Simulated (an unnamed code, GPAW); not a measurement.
# Ga2SeS (model structure) sheet: optical absorption

Aim: how much light one layer of Ga2SeS (model structure) absorbs, and at which energies. The cell was made here by substitution or stacking, whether or not such a phase is known. The cell is first relaxed with the unnamed code.

Calculated with GPAW 26.7.0; DFT, LDA, plane-wave PAW (GPAW data sets), scalar-relativistic, RPA, optical limit.

### 1. The starting structure

The cell holds 4 atoms: 1 Se, 2 Ga and 1 S. Its edges and angles: a = 3.711 Å, b = 3.711 Å, c = 33.206 Å, α = 90.0°, β = 90.0°, γ = 60.0°. The S of the upper face replaced by Se in a single layer of GaS. Vacuum lies along c. The height across the vacuum is the one that the program set for its solve, not the one typed.

### 2. Relaxation

The structure was built or cut out here, so it is relaxed before any spectrum is computed.

This step: DFT, LDA, plane-wave PAW, default files, scalar-relativistic, relaxation (unnamed code).

input.yaml

```yaml
crystal:
  lattice:
    - [3.7108056384, -5.8e-09, 0.0]
    - [1.8554028242, 3.2136519485, 0.0]
    - [0.0, 0.0, 20.56739631]
  atoms:
    - { symbol: Se, position: [0.0, 0.0, 0.61433657] }
    - { symbol: Ga, position: [0.6666666667, 0.6666666667, 0.56098839] }
    - { symbol: Ga, position: [0.6666666667, 0.6666666667, 0.43901161] }
    - { symbol: S, position: [0.3333333333, 0.3333333333, 0.38566343] }
  periodic: [true, true, false]
kpoints:
  mp_grid: { grid: [7, 7, 1] }
scf:
  occupations: { method: fermi_dirac, width: 0.05 }
hamiltonian:
  xc: lda
output:
  forces: true
  stress: true
relax:
  f_tol: 0.02
  max_steps: 50
  cell: {}
```

Run with:

```sh
dft run input.yaml --threads 1 --pin off --max-ram 4096MiB --backend cpu --events-out ev --progress --plain --runs-dir out
```

Numbers of over 12 decimals in the logs are rounded to 6 here.

What it wrote:

```text
Warning: crystal.periodic: the lattice vector that does not repeat stood 0.000° off the slab's normal, 20.567 Å along it as the deck builds it. The run solves the slab on a vector along the normal, 33.206 Å long, with every atom where it was (on the deck's vector they left 15.86 Å outside them, and the widest stretch free of ions among them is 2.51 Å). A fractional position that the run reports is one of the run's ce [...]
crystal.periodic: the lattice vector that does not repeat stood 0.000° off the slab's normal, 20.567 Å along it as the deck builds it. The run solves the slab on a vector along the normal, 33.206 Å long, with every atom where it was (on the deck's vector they left 15.86 Å outside them, and the widest stretch free of ions among them is 2.51 Å). A fractional position that the run reports is one of the run's cell, which [...]
Engine: dft, aarch64-unknown-linux-gnu
Pseudopotentials: kind: paw
Pseudopotential: Se, paw, valence charge 16, recommended cutoff 420 eV (normal), Se.paw
Pseudopotential: Ga, paw, valence charge 13, recommended cutoff 420 eV (normal), Ga.paw
Pseudopotential: S, paw, valence charge 6, recommended cutoff 420 eV (normal), S.paw
Functional definition: SPW92
  exchange = slater_x
  correlation = pw_c
Crystal: 4 atoms, lattice volume = 395.994 Å³
Basis set: ecut = 420 eV, 7803 PW (Γ)
Bands: 29, of which v1, the nominal top of the filled ones, is band 24 counted from 1 (23 counted from 0)
Symmetry: 6 space group operations
Space group: P3m1 (ITA 156), of the structure as read, at distance tolerance 7.3e-5 Å
k-points: 8 of 49 (time reversal used)
Non-local potential: Se, projectors of the file, l = 0: 2, l = 1: 2, l = 2: 3, l = 3: 1
Non-local potential: Ga, projectors of the file, l = 0: 2, l = 1: 2, l = 2: 3, l = 3: 1
Non-local potential: S, projectors of the file, l = 0: 2, l = 1: 2, l = 2: 2
PAW form: soft (Blöchl's): semilocal exchange-correlation on the pseudo side does not see the compensation charge
PAW frozen core: Se, regenerated for the run's functional, and the local potential with it (the file was generated under x = pbe(κ = 0.804, μ = 0.219515), c = pbe(β = 0.066725))
PAW frozen core: Ga, regenerated for the run's functional, and the local potential with it (the file was generated under x = pbe(κ = 0.804, μ = 0.219515), c = pbe(β = 0.066725))
PAW frozen core: S, regenerated for the run's functional, and the local potential with it (the file was generated under x = pbe(κ = 0.804, μ = 0.219515), c = pbe(β = 0.066725))
PAW one-centre angular grid: Se, 590 points (default); XC on 64 Gauss nodes
PAW one-centre angular grid: Ga, 590 points (default); XC on 64 Gauss nodes
PAW one-centre angular grid: S, 110 points (default); XC on 64 Gauss nodes
Initial density: superposition of atomic densities (neutral atoms: chi_scale 0, normalization atom), corrected by the library's trained network
Initial wavefunctions: pseudopotential atomic-orbital guess
Functional: x = slater, c = lda
SCF iter   1: F=—  HF=-13668.851684 eV  |F-HF|=—  |Δ(HF+E_count)|=         —  Δρ=3.07e-3  dr2=5.65e-2  ethr=1.77e-3  ⟨swp⟩=11.2  Hψ=1427  notcnv=0
preconditioner: auto → Resta (q_TF=auto, 1.919 Å⁻¹)  ε∞=1.7  [insulator: Δε(μ)=1.714 eV  Ē_g=14.259 eV  σ=0.050 eV  W_gap=1.00  n_scr=20 (ndim 8)  ℏωp=11.5 eV  f_vac=0.749  D(μ)=0.00/eV (n_scr^D=0)  ε∞_Penn≈1.7  vacuum switching on, ρ_ref=1.5e-2 e/Å³]
SCF iter   2: F=—  HF=-13668.843985 eV  |F-HF|=—  |Δ(HF+E_count)|=   7.70e-3  Δρ=1.48e-3  dr2=2.18e-2  ethr=1.18e-4  ⟨swp⟩=4.1  Hψ=526  notcnv=0  defer=6
SCF iter   3: F=—  HF=-13668.840857 eV  |F-HF|=—  |Δ(HF+E_count)|=   3.13e-3  Δρ=8.52e-4  dr2=5.57e-3  ethr=4.55e-5  ⟨swp⟩=2.4  Hψ=319  notcnv=0  defer=6
SCF iter   4: F=—  HF=-13668.841219 eV  |F-HF|=—  |Δ(HF+E_count)|=   3.62e-4  Δρ=6.02e-4  dr2=8.21e-3  ethr=1.16e-5  ⟨swp⟩=3.0  Hψ=330  notcnv=0  defer=6
SCF iter   5: F=—  HF=-13668.840397 eV  |F-HF|=—  |Δ(HF+E_count)|=   8.22e-4  Δρ=1.94e-4  dr2=3.27e-4  ethr=1.16e-5  ⟨swp⟩=1.8  Hψ=267  notcnv=0  defer=6
SCF iter   6: F=—  HF=-13668.840380 eV  |F-HF|=—  |Δ(HF+E_count)|=   1.76e-5  Δρ=4.78e-5  dr2=1.16e-5  ethr=6.80e-7  ⟨swp⟩=2.5  Hψ=395  notcnv=0  defer=6
SCF iter   7: F=—  HF=-13668.840377 eV  |F-HF|=—  |Δ(HF+E_count)|=   3.02e-6  Δρ=8.45e-6  dr2=2.91e-7  ethr=2.41e-8  ⟨swp⟩=3.5  Hψ=461  notcnv=0  defer=6
SCF iter   8: F=-13668.840377 eV  HF=-13668.840377 eV  |F-HF|=5.57e-9  |Δ(HF+E_count)|=   5.76e-8  Δρ=3.50e-6  dr2=3.96e-8  ethr=2.08e-10  ⟨swp⟩=6.2  Hψ=1145  notcnv=0
SCF 1 converged in 8 iterations: F = -13668.840377 eV  dr2 = 3.96e-8
  greatest PAW one-centre occupation: 1.000 electrons in one spin orbital (limit 2), on the Se atom at site 0 (counted from 0), in its partial waves of l = 2
relax step   1: F+E_penalty+E_count = -13668.84037659 eV  Δ(F+E_penalty+E_count) = +0.000e0 eV  max|allowed force component| = 1.126e0 eV/Å  Δτ_max = 0.0000 Å  P = -2.340 N/m  Ω = 395.994 Å³  fix = [c, alpha, beta]  reactions: c -0.000 N/m  (8 SCF iters, dr2 threshold 1.00e-7 eV, accepted)
Crystal: 4 atoms, lattice volume = 385.158 Å³
Basis set: ecut = 420 eV, 7455 PW (Γ)
Initial density: handed on by an earlier stage of this run
Initial wavefunctions: those handed on with the density
iter 1 solved again at ethr=2.01e-4 eV; its pass at ethr=3.10e-3 eV (dr2=9.66e-2 eV) is discarded
SCF iter   1: F=—  HF=-13668.980226 eV  |F-HF|=—  |Δ(HF+E_count)|=         —  Δρ=2.77e-3  dr2=9.73e-2  ethr=2.01e-4  ⟨swp⟩=2.1  Hψ=1572  notcnv=0
preconditioner: auto → Resta (q_TF=auto, 1.928 Å⁻¹)  ε∞=1.7  [insulator: Δε(μ)=2.091 eV  Ē_g=14.383 eV  σ=0.050 eV  W_gap=1.00  n_scr=20 (ndim 8)  ℏωp=11.7 eV  f_vac=0.750  D(μ)=0.00/eV (n_scr^D=0)  ε∞_Penn≈1.7  vacuum switching on, ρ_ref=1.5e-2 e/Å³]
SCF iter   2: F=—  HF=-13668.990052 eV  |F-HF|=—  |Δ(HF+E_count)|=   9.83e-3  Δρ=2.70e-3  dr2=2.17e-1  ethr=2.01e-4  ⟨swp⟩=5.6  Hψ=574  notcnv=0  defer=4
SCF iter   3: F=—  HF=-13668.965732 eV  |F-HF|=—  |Δ(HF+E_count)|=   2.43e-2  Δρ=1.49e-3  dr2=6.24e-3  ethr=2.01e-4  ⟨swp⟩=4.2  Hψ=431  notcnv=0  defer=6
SCF iter   4: F=—  HF=-13668.964511 eV  |F-HF|=—  |Δ(HF+E_count)|=   1.22e-3  Δρ=4.52e-4  dr2=1.38e-3  ethr=1.30e-5  ⟨swp⟩=2.9  Hψ=428  notcnv=0  defer=6
SCF iter   5: F=—  HF=-13668.964280 eV  |F-HF|=—  |Δ(HF+E_count)|=   2.31e-4  Δρ=1.17e-4  dr2=4.02e-5  ethr=2.88e-6  ⟨swp⟩=2.4  Hψ=310  notcnv=0  defer=6
SCF iter   6: F=—  HF=-13668.964280 eV  |F-HF|=—  |Δ(HF+E_count)|=   2.72e-7  Δρ=3.57e-5  dr2=8.42e-6  ethr=8.38e-8  ⟨swp⟩=2.9  Hψ=420  notcnv=0  defer=6
SCF iter   7: F=—  HF=-13668.964278 eV  |F-HF|=—  |Δ(HF+E_count)|=   1.49e-6  Δρ=1.58e-5  dr2=6.46e-7  ethr=1.75e-8  ⟨swp⟩=3.4  Hψ=444  notcnv=0  defer=6
SCF iter   8: F=-13668.964278 eV  HF=-13668.964278 eV  |F-HF|=9.84e-8  |Δ(HF+E_count)|=   1.22e-8  Δρ=3.81e-6  dr2=4.12e-8  ethr=8.33e-10  ⟨swp⟩=6.1  Hψ=1119  notcnv=0
SCF 2 converged in 8 iterations: F = -13668.964278 eV  dr2 = 4.12e-8
relax step   2: F+E_penalty+E_count = -13668.96427834 eV  Δ(F+E_penalty+E_count) = -1.239e-1 eV  max|allowed force component| = 1.677e-1 eV/Å  Δτ_max = 0.0987 Å  P = -1.128 N/m  Ω = 385.158 Å³  energy of the carried Pulay correction = +4.335e-4 eV  fix = [c, alpha, beta]  reactions: c -0.000 N/m  (8 SCF iters, dr2 threshold 4.00e-7 eV, accepted)
Crystal: 4 atoms, lattice volume = 380.713 Å³
Basis set: ecut = 420 eV, 7335 PW (Γ)
iter 1 solved again at ethr=1.66e-6 eV; its pass at ethr=3.10e-3 eV (dr2=7.99e-4 eV) is discarded
SCF iter   1: F=—  HF=-13668.970894 eV  |F-HF|=—  |Δ(HF+E_count)|=         —  Δρ=2.80e-4  dr2=6.65e-4  ethr=1.66e-6  ⟨swp⟩=3.1  Hψ=1564  notcnv=0
preconditioner: auto → Resta (q_TF=auto, 1.932 Å⁻¹)  ε∞=1.7  [insulator: Δε(μ)=2.161 eV  Ē_g=14.436 eV  σ=0.050 eV  W_gap=1.00  n_scr=20 (ndim 8)  ℏωp=11.7 eV  f_vac=0.750  D(μ)=0.00/eV (n_scr^D=0)  ε∞_Penn≈1.7  vacuum switching on, ρ_ref=1.5e-2 e/Å³]
SCF iter   2: F=—  HF=-13668.970731 eV  |F-HF|=—  |Δ(HF+E_count)|=   1.63e-4  Δρ=1.38e-4  dr2=1.91e-4  ethr=1.38e-6  ⟨swp⟩=2.1  Hψ=289  notcnv=0
SCF iter   3: F=—  HF=-13668.970720 eV  |F-HF|=—  |Δ(HF+E_count)|=   1.06e-5  Δρ=9.29e-5  dr2=2.33e-4  ethr=3.97e-7  ⟨swp⟩=2.5  Hψ=320  notcnv=0
SCF iter   4: F=—  HF=-13668.970694 eV  |F-HF|=—  |Δ(HF+E_count)|=   2.56e-5  Δρ=4.20e-5  dr2=2.60e-5  ethr=3.97e-7  ⟨swp⟩=2.0  Hψ=261  notcnv=0
SCF iter   5: F=—  HF=-13668.970692 eV  |F-HF|=—  |Δ(HF+E_count)|=   2.78e-6  Δρ=1.84e-5  dr2=1.19e-6  ethr=5.42e-8  ⟨swp⟩=2.5  Hψ=293  notcnv=0
SCF iter   6: F=-13668.970692 eV  HF=-13668.970692 eV  |F-HF|=1.07e-9  |Δ(HF+E_count)|=   1.39e-7  Δρ=5.75e-6  dr2=6.89e-8  ethr=8.33e-10  ⟨swp⟩=6.9  Hψ=1125  notcnv=0
SCF 3 converged in 6 iterations: F = -13668.970692 eV  dr2 = 6.89e-8
relax step   3: F+E_penalty+E_count = -13668.97069186 eV  Δ(F+E_penalty+E_count) = -6.414e-3 eV  max|allowed force component| = 7.726e-2 eV/Å  Δτ_max = 0.0028 Å  P = -0.296 N/m  Ω = 380.713 Å³  energy of the carried Pulay correction = +6.148e-4 eV  fix = [c, alpha, beta]  reactions: c -0.000 N/m  (6 SCF iters, dr2 threshold 4.00e-7 eV, accepted)
[...]
relax step   4: F+E_penalty+E_count = -13668.97137985 eV  Δ(F+E_penalty+E_count) = -6.880e-4 eV  max|allowed force component| = 3.931e-3 eV/Å  Δτ_max = 0.0055 Å  P = +0.013 N/m  Ω = 378.851 Å³  energy of the carried Pulay correction = +6.914e-4 eV  fix = [c, alpha, beta]  reactions: c +0.000 N/m  (5 SCF iters, dr2 threshold 3.73e-7 eV, accepted)
Initial wavefunctions: pseudopotential atomic-orbital guess (no wavefunctions were taken with the density)
iter 1 solved again at ethr=2.04e-7 eV; its pass at ethr=3.10e-3 eV (dr2=9.79e-5 eV) is discarded
SCF iter   1: F=—  HF=-13668.970693 eV  |F-HF|=—  |Δ(HF+E_count)|=         —  Δρ=2.29e-5  dr2=7.05e-7  ethr=2.04e-7  ⟨swp⟩=5.1  Hψ=2356  notcnv=0
preconditioner: auto → Resta (q_TF=auto, 1.934 Å⁻¹)  ε∞=1.7  [insulator: Δε(μ)=2.219 eV  Ē_g=14.448 eV  σ=0.050 eV  W_gap=1.00  n_scr=20 (ndim 8)  ℏωp=11.8 eV  f_vac=0.750  D(μ)=0.00/eV (n_scr^D=0)  ε∞_Penn≈1.7  vacuum switching on, ρ_ref=1.5e-2 e/Å³]
SCF iter   2: F=—  HF=-13668.970683 eV  |F-HF|=—  |Δ(HF+E_count)|=   9.13e-6  Δρ=1.60e-5  dr2=4.86e-7  ethr=1.47e-9  ⟨swp⟩=3.5  Hψ=587  notcnv=0
SCF iter   3: F=—  HF=-13668.970684 eV  |F-HF|=—  |Δ(HF+E_count)|=   8.15e-8  Δρ=5.03e-6  dr2=6.30e-7  ethr=1.01e-9  ⟨swp⟩=2.0  Hψ=384  notcnv=0
SCF iter   4: F=—  HF=-13668.970684 eV  |F-HF|=—  |Δ(HF+E_count)|=   6.34e-8  Δρ=2.96e-6  dr2=3.00e-7  ethr=1.01e-9  ⟨swp⟩=3.6  Hψ=417  notcnv=0
SCF iter   5: F=—  HF=-13668.970683 eV  |F-HF|=—  |Δ(HF+E_count)|=   3.40e-8  Δρ=9.62e-7  dr2=9.74e-9  ethr=6.25e-10  ⟨swp⟩=1.9  Hψ=255  notcnv=0
SCF iter   6: F=—  HF=-13668.970683 eV  |F-HF|=—  |Δ(HF+E_count)|=   1.76e-9  Δρ=3.63e-7  dr2=4.64e-10  ethr=2.03e-11  ⟨swp⟩=3.0  Hψ=408  notcnv=0
SCF iter   7: F=—  HF=-13668.970683 eV  |F-HF|=—  |Δ(HF+E_count)|=  1.13e-10  Δρ=1.17e-7  dr2=3.90e-11  ethr=1.00e-12  ⟨swp⟩=3.0  Hψ=461  notcnv=0
SCF iter   8: F=-13668.970683 eV  HF=-13668.970683 eV  |F-HF|=4.91e-11  |Δ(HF+E_count)|=  4.00e-11  Δρ=4.57e-8  dr2=5.01e-12  ethr=1.00e-12  ⟨swp⟩=8.6  Hψ=1510  notcnv=0
SCF 5 converged in 8 iterations: F = -13668.970683 eV  dr2 = 5.01e-12
relax step   5: F+E_penalty+E_count = -13668.97068348 eV  Δ(F+E_penalty+E_count) = +6.964e-4 eV  max|allowed force component| = 4.077e-3 eV/Å  Δτ_max = 0.0000 Å  P = +0.012 N/m  Ω = 378.851 Å³  fix = [c, alpha, beta]  reactions: c +0.000 N/m  stress off target by 1.21e-2 N/m on what of the cell is left free  SCF on the basis re-selected at this cell (its energy is not comparable with the rows above)  (8 SCF iters)
basis re-selected at this cell: Δ(F+E_penalty+E_count) = +6.964e-4 eV, ΔP = -0.001 N/m vs the last step (what re-selecting the basis moved, of the pressure what is left beyond the Pulay correction that the steps carried, after the strain that the cell walked since its last selection, with what the two solves' SCF thresholds leave and, on support functions, any second-order correction that the steps lacked; it is no m [...]
SCF converged after 8 iterations
Free energy (F): -13668.970683 eV
Harris-Foulkes:  -13668.970683 eV  (|F-HF|=4.91e-11)
Internal energy: -13668.970683 eV  (E = F + TS)
E sigma→0 (E₀):  -13668.970683 eV
Fermi energy:    -5.033491 eV
--- Per-component energies (eV) ---
  E_band       = -1143.966876
  E_kinetic    = 459.286724
  E_local      = -120582.047732  (includes V_loc(G=0)·N_el)
  E_nonlocal   = 293.722942
  E_hartree    = 59803.927216
  E_xc         = -337.712685
  E_vxc        = -303.702976  (∫ρ·V_xc dr)
  E_paw        = -6221.016619  (= ΣΔE_a)
  E_vpaw       = -619.079394  (= ΣTr[D̂ρ^β])
  E_aug_tail   = -0.000828  (compensation charges beyond the density's cutoff)
  E_ewald      = 52909.042779
  E_core_change = 5.827520  (= ΣΔE_core)
  E_smearing   = -0.000000  (= −TS)
  E_closure    = 0.000000  (closes the sum)
  Σ components = -13668.970683   (vs F -13668.970683, Δ=0.00e0)
--- Forces (eV/Å), atoms counted from 1 ---
  atom   1  Se    -0.00000000    -0.00000000     0.00146668
  atom   2  Ga    -0.00000000     0.00000000    -0.00379488
  atom   3  Ga    -0.00000000    -0.00000000     0.00042929
  atom   4  S      0.00000000     0.00000000     0.00302554
  max |Σ_I F_I| component: 1.13e-3 eV/Å
--- 2D stress c σ (N/m, compression-positive) ---
        0.012066       0.000000      -0.000000
        0.000000       0.012066      -0.000000
       -0.000000      -0.000000       0.000000
  P = ½ c Tr σ = 0.0121 N/m
--- Relaxed structure (4 steps of the walk, 4 accepted, 1 SCFs on fresh bases) ---
  F+E_penalty+E_count = -13668.97068348 eV   max|allowed force component| = 4.077e-3 eV/Å   (the final SCF, on the basis selected at the relaxed cell)
  cell:  # Å, volume = 378.8512 Å³
    - [3.629593, -5.660106195895766e-9, 0]
    - [1.814797, 3.143320, 0]
    - [0, 0, 33.206422]
  atoms:
    - { symbol: Se, position: [-2.7749803282085064e-17, 2.35604993060179e-18, 0.380621] }
    - { symbol: Ga, position: [0.666667, 0.666667, 0.344579] }
    - { symbol: Ga, position: [0.666667, 0.666667, 0.272320] }
    - { symbol: S, position: [0.333333, 0.333333, 0.241241] }
```

Wall time 33 s (1 thread of Arm Neoverse V2, shared host); peak memory 0.46 GiB.

With the open boundary the program solves in a cell lengthened to 33.2 Å along the normal; volumes below are of that cell.

Step by step:

| step | energy less that of the first step (eV) | largest force component (eV/Å) | volume (Å³) |
| --- | --- | --- | --- |
| 1 | 0.0000 | 1.1264 | 395.99 |
| 2 | -0.1239 | 0.1677 | 385.16 |
| 3 | -0.1303 | 0.0773 | 380.71 |
| 4 | -0.1310 | 0.0039 | 378.85 |
| 5* | -0.1303 | 0.0041 | 378.85 |

Relaxation steps marked * repeat the geometry before them on a plane-wave basis chosen anew for their cell, so energy and pressure can jump there.

Forces are held to the 6 operations that the run works with; a distortion that breaks them can't arise in this run.

| cell as run | before | after | change |
| --- | --- | --- | --- |
| a (Å) | 3.711 | 3.630 | -2.2 % |
| b (Å) | 3.711 | 3.630 | -2.2 % |

The atoms that moved most (Å, along periodic axes as changes of fractional coordinates times the final cell, across vacuum about the mean position):

| atom | dx | dy | dz | length |
| --- | --- | --- | --- | --- |
| Ga2 | 0.000 | 0.000 | -0.096 | 0.096 |
| S4 | 0.000 | 0.000 | 0.079 | 0.079 |
| Ga3 | 0.000 | 0.000 | 0.013 | 0.013 |

Final coordinates:

```xyz
4
Lattice="3.6296 0.0000 0.0000 1.8148 3.1433 0.0000 0.0000 0.0000 33.2064" Properties=species:S:1:pos:R:3
Se    0.0000    0.0000   12.6390
Ga    3.6296    2.0955   11.4422
Ga    3.6296    2.0955    9.0428
S     1.8148    1.0478    8.0108
```

The relaxation ends with a largest force component of 0.0041 eV/Å.

(Continued in part 2 of 2.)

[Machine, clock and banner lines and Python warnings are left out of the logs.]

[Logs are printed without paths, hosts, clocks, repeated set-up lines and the standing remarks that a program may print on its own settings, such as how far it seeks lower states.]

[Hosts, paths, dates, database ids (printed as entryN), source tags and the programs' standing remarks are cut or masked in the printed files.]
